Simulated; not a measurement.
Records of electronic-structure calculations.

### The energy per atom of Y2S3 (P2_1/m)

Symmetry: P2_1/m, No. 11, monoclinic system. The conventional cell has a = 10.095 Å, b = 3.981 Å, c = 17.391 Å, α = 90.00°, β = 98.66°, γ = 90.00°. Y has 7 S at 2.71 to 2.92 Å nearest. Y has 7 S at 2.67 to 2.89 Å nearest. Nearest to Y lie 6 S at 2.61 to 2.80 Å. Nearest to Y lie 6 S at 2.66 to 2.82 Å. Y has 6 S at 2.66 to 2.80 Å nearest. Nearest to Y lie 7 S at 2.71 to 2.88 Å. Farther neighbours and most contacts between anions are not listed.

```yaml
method: plane-wave PAW DFT, PBEsol; relaxation of a reference phase for chemical potentials; PAW set soft_1
program: unnamed code
settings: cutoff 420 eV, 3×7×2 k-mesh, smearing width 0.01 eV, PAW set soft 1
cost: 1 run, 3.6 min in all on 4 threads of Arm Neoverse V1, shared host (the runs of this entry)
formation_energy_from_y_hcp_and_s_pnnm: -2.156 eV/atom
volume_per_atom_start_and_end: 23.92 and 23.03 Å³
cell_vectors_at_the_end_lengths: 10.095, 3.981, 17.391 Å
```

The cell shrank by 3.7 % in volume. From the first step to the last the energy fell by 0.221 eV, across changes of basis, and the largest move was 0.033 Å (S19 and 1 other atom alike).

[Logs are printed without paths, hosts, clocks, repeated set-up lines and the standing remarks that a program may print on its own settings, such as how far it seeks lower states.]

[Hosts, paths, dates, database ids (printed as entryN), source tags and the programs' standing remarks are cut or masked in the printed files.]
